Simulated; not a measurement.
# Collinear magnetic orders of GdSi3Ir

Wanted: the moments of GdSi3Ir and the energy of each order that was tried.

Main program and level: unnamed code; PBEsol with U = 6 eV on Gd f; plane-wave spin-polarised DFT, collinear, default PAW files, self-consistent single point.

In doubt: couplings from runs with rigid moments are approximate, which bears on exchange couplings and what follows from them.

## (1) Set-up

The structure is tetragonal, space group I4mm (No. 107). The conventional cell has a = 4.212 Å, b = 4.212 Å, c = 9.827 Å, α = 90.00°, β = 90.00°, γ = 90.00°. Nearest to Gd lie 12 Si at 3.09 to 3.35 Å and 5 Ir at 3.34 to 3.40 Å. Si has 1 Ir at 2.35 Å and 4 Si at 2.57 Å and 4 Gd at 3.09 Å nearest. Si has 2 Ir at 2.37 Å and 6 Si at 2.57 to 2.98 Å and 4 Gd at 3.12 to 3.35 Å nearest. Nearest to Ir lie 5 Si at 2.35 to 2.37 Å and 5 Gd at 3.34 to 3.40 Å. Farther neighbours are not listed.

## (2) Order 1, typed as ferro +

The density is converged from the given moments; the state reached depends on that start.

All moments start parallel, the simplest order.

Input file input.yaml:

```yaml
crystal:
  lattice:
    - [-2.105857, 2.105857, 4.913499]
    - [2.105857, -2.105857, 4.913499]
    - [2.105857, 2.105857, -4.913499]
  atoms:
    - { symbol: Gd, position: [0.00066, 0.00066, 0.0], spin: 7.0 }
    - { symbol: Si, position: [0.584823, 0.584823, 0.0] }
    - { symbol: Si, position: [0.234945, 0.734945, 0.5] }
    - { symbol: Si, position: [0.734945, 0.234945, 0.5] }
    - { symbol: Ir, position: [0.346152, 0.346152, 0.0] }
magnetization:
  spin_polarized: true
kpoints:
  mp_grid: { grid: [14, 14, 14] }
hamiltonian:
  xc: pbesol
  hubbard:
    sites: [{ species: Gd, l: f, u_eff: 6.0 }]
    projectors: ortho-atomic
scf:
  occupations: { method: fermi_dirac, width: 0.1 }
  lower_state_search: "off"
checkpoint:
  write: ground.run
  compress: false
  write_wavefunctions: false
  write_every: 100000
```

Command:

```sh
$ dft run input.yaml --threads 4 --pin off --max-ram 8192MiB --backend cpu --events-out ev --progress --plain --runs-dir out
```

Numbers of over 12 decimals in the logs are rounded to 6 here.

The log of the run:

```text
Engine: dft, aarch64-unknown-linux-gnu
Pseudopotentials: kind: paw
Pseudopotential: Gd, paw, valence charge 18, recommended cutoff 420 eV (normal), Gd.paw
Pseudopotential: Si, paw, valence charge 4, recommended cutoff 420 eV (normal), Si.paw
Pseudopotential: Ir, paw, valence charge 17, recommended cutoff 420 eV (normal), Ir.paw
Functional definition: PBEsol
  exchange = pbesol_x
  correlation = pbesol_c
Crystal: 5 atoms, lattice volume = 87.158 Å³
Basis set: ecut = 420 eV, 1669 PW (Γ)
Bands: 33, of which v1, the nominal top of the filled ones, is band 24 counted from 1 (23 counted from 0)
Symmetry: 8 space group operations
Space group: I4mm (ITA 107), of the structure as read, at distance tolerance 4.4e-5 Å
Magnetic group: BNS 107.227 (UNI 887), of the structure as read, at distance tolerance 4.4e-5 Å
k-points: 244 of 2744 (time reversal used)
Non-local potential: Gd, projectors of the file, l = 0: 3, l = 1: 2, l = 2: 2, l = 3: 3
Non-local potential: Si, projectors of the file, l = 0: 2, l = 1: 2, l = 2: 2
Non-local potential: Ir, projectors of the file, l = 0: 3, l = 1: 2, l = 2: 2, l = 3: 1
PAW form: soft (Blöchl's): semilocal exchange-correlation on the pseudo side does not see the compensation charge
PAW frozen core: Gd, regenerated for the run's functional, and the local potential with it (the file was generated under x = pbe(κ = 0.804, μ = 0.219515), c = pbe(β = 0.066725))
PAW frozen core: Si, regenerated for the run's functional, and the local potential with it (the file was generated under x = pbe(κ = 0.804, μ = 0.219515), c = pbe(β = 0.066725))
PAW frozen core: Ir, regenerated for the run's functional, and the local potential with it (the file was generated under x = pbe(κ = 0.804, μ = 0.219515), c = pbe(β = 0.066725))
PAW one-centre angular grid: Gd, 590 points (default); XC on 64 Gauss nodes
PAW one-centre angular grid: Si, 110 points (default); XC on 64 Gauss nodes
PAW one-centre angular grid: Ir, 590 points (default); XC on 64 Gauss nodes
Initial density: superposition of atomic densities (chi_scale 0.1, normalization cell, long waves kept (reshape's long-wave potential 0.00 eV rms))
Starting moments: Σ|m| = 7 μB on 1 of 5 sites
Initial wavefunctions: pseudopotential atomic-orbital guess
Functional: x = pbesol(κ = 0.804, μ = 0.123457), c = pbesol(β = 0.046)
SCF iter   1: F=—  HF=-22894.362714 eV  |F-HF|=—  |Δ(HF+E_count)|=         —  Δρ=1.78e-1 (↑1.62e-1 ↓1.78e-1)  dr2=1.19e1  dr2_m=2.15e1  M=7.367 μB ∫|m|=7.691 μB  β_m=1.00  ethr=3.10e-3  ⟨swp⟩=6.3  Hψ=68548  notcnv=0
preconditioner: auto → Kerker (q_TF=auto, 2.461 Å⁻¹)  [metal: Δε(μ)=0.001 eV  Ē_g=8.527 eV  σ=0.100 eV  W_gap=0.00  n_scr=22 (ndim 8)  ℏωp=23.2 eV  f_vac=0.000  D(μ)=1.95/eV (n_scr^D=10)]
spin=Collinear: Kerker preconditioning applied to the charge; magnetization (m = ρ↑ − ρ↓) channel mixes plain (no charge-response kernel on spin).
SCF iter   2: F=—  HF=-22888.977622 eV  |F-HF|=—  |Δ(HF+E_count)|=    5.39e0  Δρ=2.70e-2 (↑1.88e-2 ↓2.70e-2)  dr2=1.83e0  dr2_m=1.23e-1  M=7.099 μB ∫|m|=7.425 μB  β_m=0.30  ethr=3.10e-3  ⟨swp⟩=3.0  Hψ=36945  notcnv=0  defer=27
SCF iter   3: F=—  HF=-22892.592912 eV  |F-HF|=—  |Δ(HF+E_count)|=    3.62e0  Δρ=1.42e-2 (↑1.03e-2 ↓1.42e-2)  dr2=3.65e-1  dr2_m=5.98e-2  M=7.079 μB ∫|m|=7.370 μB  β_m=0.30  ethr=3.10e-3  ⟨swp⟩=2.5  Hψ=30251  notcnv=0  defer=27
SCF iter   4: F=—  HF=-22894.196420 eV  |F-HF|=—  |Δ(HF+E_count)|=    1.60e0  Δρ=8.15e-3 (↑6.73e-3 ↓8.15e-3)  dr2=5.85e-2  dr2_m=3.72e-2  M=7.070 μB ∫|m|=7.338 μB  β_m=0.30  ethr=7.77e-4  ⟨swp⟩=2.9  Hψ=35173  notcnv=0  defer=32
SCF iter   5: F=—  HF=-22894.907497 eV  |F-HF|=—  |Δ(HF+E_count)|=   7.11e-1  Δρ=5.42e-3 (↑5.42e-3 ↓4.97e-3)  dr2=7.77e-3  dr2_m=2.04e-2  M=7.065 μB ∫|m|=7.319 μB  β_m=0.30  ethr=1.24e-4  ⟨swp⟩=2.1  Hψ=28995  notcnv=0  defer=32
SCF iter   6: F=—  HF=-22895.245209 eV  |F-HF|=—  |Δ(HF+E_count)|=   3.38e-1  Δρ=3.69e-3 (↑3.69e-3 ↓3.12e-3)  dr2=1.44e-3  dr2_m=9.10e-3  M=7.063 μB ∫|m|=7.308 μB  β_m=0.30  ethr=1.65e-5  ⟨swp⟩=2.0  Hψ=28831  notcnv=0  defer=32
Mixer restart at iter 6: flushing history
spin-set hold released at iteration 6 (site moments contracting): the magnetisation degrees of freedom join the quasi-Newton model from the next iteration; the mixer history was flushed
SCF iter   7: F=—  HF=-22895.413250 eV  |F-HF|=—  |Δ(HF+E_count)|=   1.68e-1  Δρ=2.53e-3 (↑2.53e-3 ↓1.96e-3)  dr2=5.59e-4  dr2_m=3.96e-3  M=7.060 μB ∫|m|=7.297 μB  β_m=0.65  ethr=3.07e-6  ⟨swp⟩=2.0  Hψ=29404  notcnv=0  defer=32
SCF iter   8: F=—  HF=-22895.579812 eV  |F-HF|=—  |Δ(HF+E_count)|=   1.67e-1  Δρ=6.44e-4 (↑6.44e-4 ↓3.42e-4)  dr2=3.02e-4  dr2_m=1.62e-4  M=7.053 μB ∫|m|=7.266 μB  β_m=0.65  ethr=1.19e-6  ⟨swp⟩=3.0  Hψ=34754  notcnv=0  defer=32
SCF iter   9: F=—  HF=-22895.579765 eV  |F-HF|=—  |Δ(HF+E_count)|=   4.76e-5  Δρ=1.58e-4 (↑1.58e-4 ↓1.41e-4)  dr2=2.86e-5  dr2_m=1.47e-5  M=7.053 μB ∫|m|=7.264 μB  β_m=0.70  ethr=6.42e-7  ⟨swp⟩=2.0  Hψ=27772  notcnv=0  defer=32
SCF iter  10: F=—  HF=-22895.579784 eV  |F-HF|=—  |Δ(HF+E_count)|=   1.92e-5  Δρ=1.03e-4 (↑1.03e-4 ↓4.99e-5)  dr2=1.31e-5  dr2_m=3.33e-6  M=7.053 μB ∫|m|=7.263 μB  β_m=0.76  ethr=6.09e-8  ⟨swp⟩=2.0  Hψ=25272  notcnv=0  defer=33
SCF iter  11: F=—  HF=-22895.579783 eV  |F-HF|=—  |Δ(HF+E_count)|=   8.98e-7  Δρ=3.16e-5 (↑3.16e-5 ↓3.04e-5)  dr2=3.29e-6  dr2_m=3.69e-7  M=7.053 μB ∫|m|=7.262 μB  β_m=0.82  ethr=2.79e-8  ⟨swp⟩=2.0  Hψ=23989  notcnv=0  defer=33
SCF iter  12: F=—  HF=-22895.579783 eV  |F-HF|=—  |Δ(HF+E_count)|=   1.94e-7  Δρ=1.18e-5 (↑1.18e-5 ↓7.16e-6)  dr2=5.06e-7  dr2_m=2.18e-8  M=7.053 μB ∫|m|=7.262 μB  β_m=0.80  ethr=7.00e-9  ⟨swp⟩=2.1  Hψ=21197  notcnv=0  defer=33
SCF iter  13: F=-22895.579783 eV  HF=-22895.579783 eV  |F-HF|=2.00e-8  |Δ(HF+E_count)|=   1.32e-7  Δρ=2.91e-6 (↑2.01e-6 ↓2.91e-6)  dr2=3.50e-8  dr2_m=7.83e-10  M=7.053 μB ∫|m|=7.262 μB  ethr=2.13e-10  ⟨swp⟩=1.1  Hψ=43815  notcnv=0
SCF 1 converged in 13 iterations: F = -22895.579783 eV  dr2 = 3.50e-8
  greatest PAW one-centre occupation: 1.000 electrons in one spin orbital (limit 2), on the Ir atom at site 4 (counted from 0), in its partial waves of l = 0
SCF converged after 13 iterations
Magnetization: 7.0532 μB (27.0266 up, 19.9734 down)
Absolute magnetization: 7.2617 μB (∫|ρ↑−ρ↓|, with the PAW one-centre terms)
Spin contamination: 0.0695 ħ² per cell (⟨S²⟩ above its minimum at these occupations)
Per-site moments (μB) at R_I (Å): [(7.061073, 1.274973), (-0.011257, 0.967486), (-0.014888, 0.978670), (-0.014888, 0.978670), (-0.023024, 0.967486)]
Free energy (F): -22895.579783 eV
Harris-Foulkes:  -22895.579783 eV  (|F-HF|=2.00e-8)
Internal energy: -22895.530011 eV  (E = F + TS)
E sigma→0 (E₀):  -22895.554897 eV
Entropy (-TS):   -0.049772 eV (-9.954 meV/atom)
Fermi energy:    14.043375 eV
--- Per-component energies (eV) ---
  E_band       = -212.933781
  E_kinetic    = 1154.877623
  E_local      = -4214.261375  (includes V_loc(G=0)·N_el)
  E_nonlocal   = 439.296628
  E_hartree    = 1736.198707
  E_xc         = -667.459849
  E_vxc        = -699.482506  (∫ρ·V_xc dr)
  E_hubbard    = 0.130244  (on-site DFT+U / exact-exchange correction)
  E_vhub       = -20.827145  (the Hubbard potential's part of the band-sum identity)
  E_paw        = -16929.989791  (= ΣΔE_a)
  E_vpaw       = -344.932133  (= ΣTr[D̂ρ^β])
  E_aug_tail   = 0.000088  (compensation charges beyond the density's cutoff)
  E_ewald      = -4415.343424
  E_core_change = 1.021138  (= ΣΔE_core)
  E_smearing   = -0.049772  (= −TS)
  E_closure    = 0.000000  (closes the sum)
  Σ components = -22895.579783   (vs F -22895.579783, Δ=0.00e0)
Occupation matrices written to <dir>
```

It took 65 s on 4 threads of Arm Neoverse V1, shared host; peak memory 1.4 GiB.

In the SCF lines HF is the Harris–Foulkes energy and dr2 the Hartree energy of the density residual, in eV; the loop may stop once dr2 is under the threshold and the program's other checks hold. Hψ counts applications of the Hamiltonian.

Site moment by atom:

```
atom  site moment (μB)
 Gd1              7.06
 Si2             -0.01
 Si3             -0.01
 Si4             -0.01
 Ir5             -0.02
```

The run ends ferromagnetic, with moments up to 7.06 μB.

## (3) Run 2 (antiferro q=(0,0,1/2) +−)

Wavevectors q are in fractions of the reciprocal vectors of the first cell as typed.

Opposed moments come next; the k mesh has the same density, so that energies compare.

This order needs a doubled cell of 10 atoms.

input.yaml, the sections that differ from step 2:

```yaml
crystal:
  lattice:
    - [-2.105857, 2.105857, 4.913499]
    - [2.105857, -2.105857, 4.913499]
    - [4.211714, 4.211714, -9.826998]
  atoms:
    - { symbol: Gd, position: [0.00066, 0.00066, 0.0], spin: 7.0 }
    - { symbol: Gd, position: [0.00066, 0.00066, 0.5], spin: -7.0 }
    - { symbol: Si, position: [0.584823, 0.584823, 0.0] }
    - { symbol: Si, position: [0.584823, 0.584823, 0.5] }
    - { symbol: Si, position: [0.234945, 0.734945, 0.25] }
    - { symbol: Si, position: [0.234945, 0.734945, 0.75] }
    - { symbol: Si, position: [0.734945, 0.234945, 0.25] }
    - { symbol: Si, position: [0.734945, 0.234945, 0.75] }
    - { symbol: Ir, position: [0.346152, 0.346152, 0.0] }
    - { symbol: Ir, position: [0.346152, 0.346152, 0.5] }
kpoints:
  mp_grid: { grid: [14, 14, 7] }
# magnetization, hamiltonian, scf, checkpoint: as in step 2
```

The log of the run:

```text
[...]
Crystal: 10 atoms, lattice volume = 174.317 Å³
Basis set: ecut = 420 eV, 3391 PW (Γ)
Bands: 65, of which v1, the nominal top of the filled ones, is band 47 counted from 1 (46 counted from 0)
Symmetry: 4 space group operations
[...]
k-points: 228 of 1372 (time reversal used)
[...]
Starting moments: Σ|m| = 14 μB on 2 of 10 sites
Starting magnetic order: antiferromagnet; a translation exchanges its spin sublattices: spin-degenerate at every k-point
[...]
SCF iter   1: F=—  HF=-45788.825162 eV  |F-HF|=—  |Δ(HF+E_count)|=         —  Δρ=1.70e-1 (↑1.70e-1 ↓1.70e-1)  dr2=2.34e1  dr2_m=4.29e1  M=0.000 μB ∫|m|=15.269 μB  β_m=1.00  ethr=3.10e-3  ⟨swp⟩=6.9  Hψ=61947  notcnv=0  defer=1
[...]
SCF iter  13: F=-45791.163551 eV  HF=-45791.163551 eV  |F-HF|=3.55e-8  |Δ(HF+E_count)|=   2.61e-7  Δρ=2.46e-6 (↑2.46e-6 ↓2.46e-6)  dr2=6.33e-8  dr2_m=2.09e-9  M=0.000 μB ∫|m|=14.486 μB  ethr=1.06e-10  ⟨swp⟩=1.5  Hψ=40449  notcnv=0
SCF 1 converged in 13 iterations: F = -45791.163551 eV  dr2 = 6.33e-8
[...]
SCF converged after 13 iterations
Magnetization: 0.0000 μB (47.0000 up, 47.0000 down)
Absolute magnetization: 14.4883 μB (∫|ρ↑−ρ↓|, with the PAW one-centre terms)
[...]
Per-site moments (μB) at R_I (Å): [(7.070353, 1.274973), (-7.070353, 1.274973), (0.000399775, 0.967486), (-0.000399775, 0.967486), (1.800164753445113e-17, 0.978670), (-2.2641730353418593e-16, 0.978670), (-5.499443207871369e-17, 0.978670), (-1.4628015642545554e-16, 0.978670), (-0.00493863, 0.967486), (0.00493863, 0.967486)]
Free energy (F): -45791.163551 eV
[...]
Internal energy: -45791.065682 eV  (E = F + TS)
E sigma→0 (E₀):  -45791.114616 eV
Entropy (-TS):   -0.097869 eV (-9.787 meV/atom)
Fermi energy:    14.049401 eV
[...]
Occupation matrices written to <dir>
```

Wall time 1.7 min (4 threads); peak memory 3.6 GiB; 6.9 min of CPU time.

Site moment by atom:

```csv
atom,site moment (μB)
Gd1,7.07
Gd2,-7.07
Si3,0.00
Si4,0.00
Si5,0.00
Si6,0.00
Si7,0.00
Si8,0.00
Ir9,0.00
Ir10,0.00
```

The run ends antiferromagnetic, with moments up to 7.07 μB, 0.399 meV an atom below the first run in free energy.

## (4) Order 3, typed as antiferro q=(1/2,1/2,1/2) +−

The density is converged from the given moments; the state reached depends on that start.

The cell is doubled to 10 atoms to hold this order.

This run holds the same structure in another cell (a 5.746 → 11.491 Å, b 5.746 → 9.827 Å, c 11.491 → 4.212 Å, α 137.0 → 90.0°, β 137.0 → 68.5°, γ 62.4 → 31.2°).

input.yaml, the sections that differ from step 3:

```yaml
crystal:
  lattice:
    - [-4.211714, 4.211714, 9.826998]
    - [0.0, 0.0, 9.826998]
    - [0.0, 4.211714, 0.0]
  atoms:
    - { symbol: Gd, position: [0.0, 0.00066, 0.0], spin: 7.0 }
    - { symbol: Gd, position: [0.5, 0.00066, 0.0], spin: -7.0 }
    - { symbol: Si, position: [0.0, 0.584823, 0.0] }
    - { symbol: Si, position: [0.5, 0.584823, 0.0] }
    - { symbol: Si, position: [0.5, 0.734945, 0.5] }
    - { symbol: Si, position: [0.0, 0.734945, 0.5] }
    - { symbol: Si, position: [0.0, 0.234945, 0.5] }
    - { symbol: Si, position: [0.5, 0.234945, 0.5] }
    - { symbol: Ir, position: [0.0, 0.346152, 0.0] }
    - { symbol: Ir, position: [0.5, 0.346152, 0.0] }
kpoints:
  mp_grid: { grid: [7, 14, 14] }
# magnetization, hamiltonian, scf, checkpoint: as in step 3
```

The log of the run:

```text
[...]
Free energy (F): -45791.169116 eV
[...]
Internal energy: -45791.071061 eV  (E = F + TS)
E sigma→0 (E₀):  -45791.120089 eV
Entropy (-TS):   -0.098055 eV (-9.806 meV/atom)
Fermi energy:    14.043690 eV
[...]
Occupation matrices written to <dir>
[key lines of the parts left out:]
SCF converged after 13 iterations
Magnetization: 0.0000 μB (47.0000 up, 47.0000 down)
```

It took 85 s on 4 threads; peak memory 2.4 GiB.

Site moment by atom:

| atom | site moment (μB) |
| --- | --- |
| Gd1 | 7.08 |
| Gd2 | -7.08 |
| Si3 | 0.01 |
| Si4 | -0.01 |
| Si5 | -0.01 |
| Si6 | 0.01 |
| Si7 | -0.01 |
| Si8 | 0.01 |
| Ir9 | 0.01 |
| Ir10 | -0.01 |

The run ends antiferromagnetic, with moments up to 7.08 μB, 0.955 meV an atom below the first run in free energy.

## (5) Run 4 (antiferro q=(0,1/2,0) +−)

The cell is doubled to 10 atoms to hold this order.

This run holds the same structure in another cell (a 11.491 → 5.746 Å, b 9.827 → 11.491 Å, c 4.212 → 5.746 Å, α 90.0 → 137.0°, β 68.5 → 137.0°, γ 31.2 → 62.4°).

input.yaml, the sections that differ from step 4:

```yaml
crystal:
  lattice:
    - [-2.105857, 2.105857, 4.913499]
    - [4.211714, -4.211714, 9.826998]
    - [2.105857, 2.105857, -4.913499]
  atoms:
    - { symbol: Gd, position: [0.00066, 0.00033, 0.0], spin: 7.0 }
    - { symbol: Gd, position: [0.00066, 0.50033, 0.0], spin: -7.0 }
    - { symbol: Si, position: [0.584823, 0.2924115, 0.0] }
    - { symbol: Si, position: [0.584823, 0.7924115, 0.0] }
    - { symbol: Si, position: [0.234945, 0.3674725, 0.5] }
    - { symbol: Si, position: [0.234945, 0.8674725, 0.5] }
    - { symbol: Si, position: [0.734945, 0.1174725, 0.5] }
    - { symbol: Si, position: [0.734945, 0.6174725, 0.5] }
    - { symbol: Ir, position: [0.346152, 0.173076, 0.0] }
    - { symbol: Ir, position: [0.346152, 0.673076, 0.0] }
kpoints:
  mp_grid: { grid: [14, 7, 14] }
# magnetization, hamiltonian, scf, checkpoint: as in step 4
```

The log of the run:

```text
[...]
Crystal: 10 atoms, lattice volume = 174.317 Å³
Basis set: ecut = 420 eV, 3369 PW (Γ)
Bands: 65, of which v1, the nominal top of the filled ones, is band 47 counted from 1 (46 counted from 0)
Symmetry: 2 space group operations
[...]
k-points: 372 of 1372 (time reversal used)
[...]
Starting moments: Σ|m| = 14 μB on 2 of 10 sites
[...]
Free energy (F): -45791.165227 eV
[...]
Internal energy: -45791.067103 eV  (E = F + TS)
E sigma→0 (E₀):  -45791.116165 eV
Entropy (-TS):   -0.098124 eV (-9.812 meV/atom)
Fermi energy:    14.046934 eV
[...]
Occupation matrices written to <dir>
[key lines of the parts left out:]
SCF converged after 13 iterations
Magnetization: 0.0000 μB (47.0000 up, 47.0000 down)
```

Wall time 3.2 min (4 threads); peak memory 5.5 GiB; 13 min of CPU time.

The run ends antiferromagnetic, with moments up to 7.07 μB, 0.566 meV an atom below the first run in free energy.

## (6) Energies of the orders

Lowest of the starts tried; no proof of the ground state. Ranking, by row:

```csv
typed order,final state,order kept,energy over the lowest (meV an atom),energy (meV a magnetic atom),largest moment (μB),net moment (μB a cell),atoms
"antiferro q=(1/2,1/2,1/2) +-",antiferromagnetic,yes,0,0,7.076,0,10
"antiferro q=(0,1/2,0) +-",antiferromagnetic,yes,0.389,1.945,7.072,0,10
"antiferro q=(0,0,1/2) +-",antiferromagnetic,yes,0.557,2.783,7.07,0,10
ferro +,ferromagnetic,yes,0.955,4.775,7.061,7.053,5
```

## (7) Against a Heisenberg model

Couplings from a run on the lowest state (rigid moments), the nearest shells, then any above a tenth of the largest J:

| pair | distance (Å) | mean J (meV) | range within the shell (meV) |
| --- | --- | --- | --- |
| Gd–Gd | 4.21 | 0.0374 | 0 |
| Gd–Gd | 5.75 | -0.124 | 0 |
| Gd–Gd | 5.96 | -0.121 | 0 |
| Gd–Gd | 8.28 | -0.0688 | 0 |
| Gd–Gd | 8.42 | 0.0104 | 0 |
| Gd–Gd | 9.42 | -0.00738 | 0 |
| Gd–Gd | 9.83 | 0.0384 | 0 |
| Gd–Gd | 10.20 | -0.0142 | 0 |

With E = −Σ J e·e over ordered pairs, summed pair by pair out to 11.81 Å, the orders cost (meV a magnetic atom):

```csv
typed order,self-consistent,from the couplings
"antiferro q=(1/2,1/2,1/2) +-",0.0,0.0
"antiferro q=(0,1/2,0) +-",1.9,1.6
"antiferro q=(0,0,1/2) +-",2.8,2.6
ferro +,4.8,4.6
```

## (8) Summary of results

```yaml
lowest_state_found: antiferromagnetic (typed antiferro q=(1/2,1/2,1/2) +−)
largest_site_moment_in_that_state: 7.08 μB
net_moment_a_cell_in_that_state: 0 μB
next_state: antiferromagnetic, 1.94 meV a magnetic atom higher
```

What this shows: Of the runs that finished, the antiferromagnetic state from the start «antiferro q=(1/2,1/2,1/2) +−» lies lowest, with moments up to 7.08 μB, 1.9 meV a magnetic atom below the next, another antiferromagnetic state. The two lowest states lie so close that the mesh, the functional or spin–orbit coupling could swap them. The moments on Gd change by no more than 1 % between the orders, so they keep their size. The couplings rank the orders as the self-consistent runs do; the largest miss is 0.305 meV, on an order at 1.94 meV.

Caveats: Only free energies at a smearing of 0.1 eV are compared; with states at the Fermi level the differences shift at zero width. Only 4 distinct collinear end states were compared; further patterns, canted and longer-period orders are not in the ranking. The cell is a computed entry of a database, at its computed volume; whether it is the phase that this substance takes at low temperature was not checked, so the results belong to this structure alone. The program's own search for lower states was off in the run that this rests on. The 4f shell is half filled, so it carries no orbital moment to first order.

[Logs and program files are shortened in this print: banners, set-up blocks, solver, clock and traceback lines can be left out without a mark of their own.]

[Logs are printed without paths, hosts, clocks, repeated set-up lines and the standing remarks that a program may print on its own settings, such as how far it seeks lower states.]

[Hosts, paths, dates, database ids (printed as entryN), source tags and the programs' standing remarks are cut or masked in the printed files.]

[Where a cell is said to come from a database of computed structures, the database is the Materials Project.]
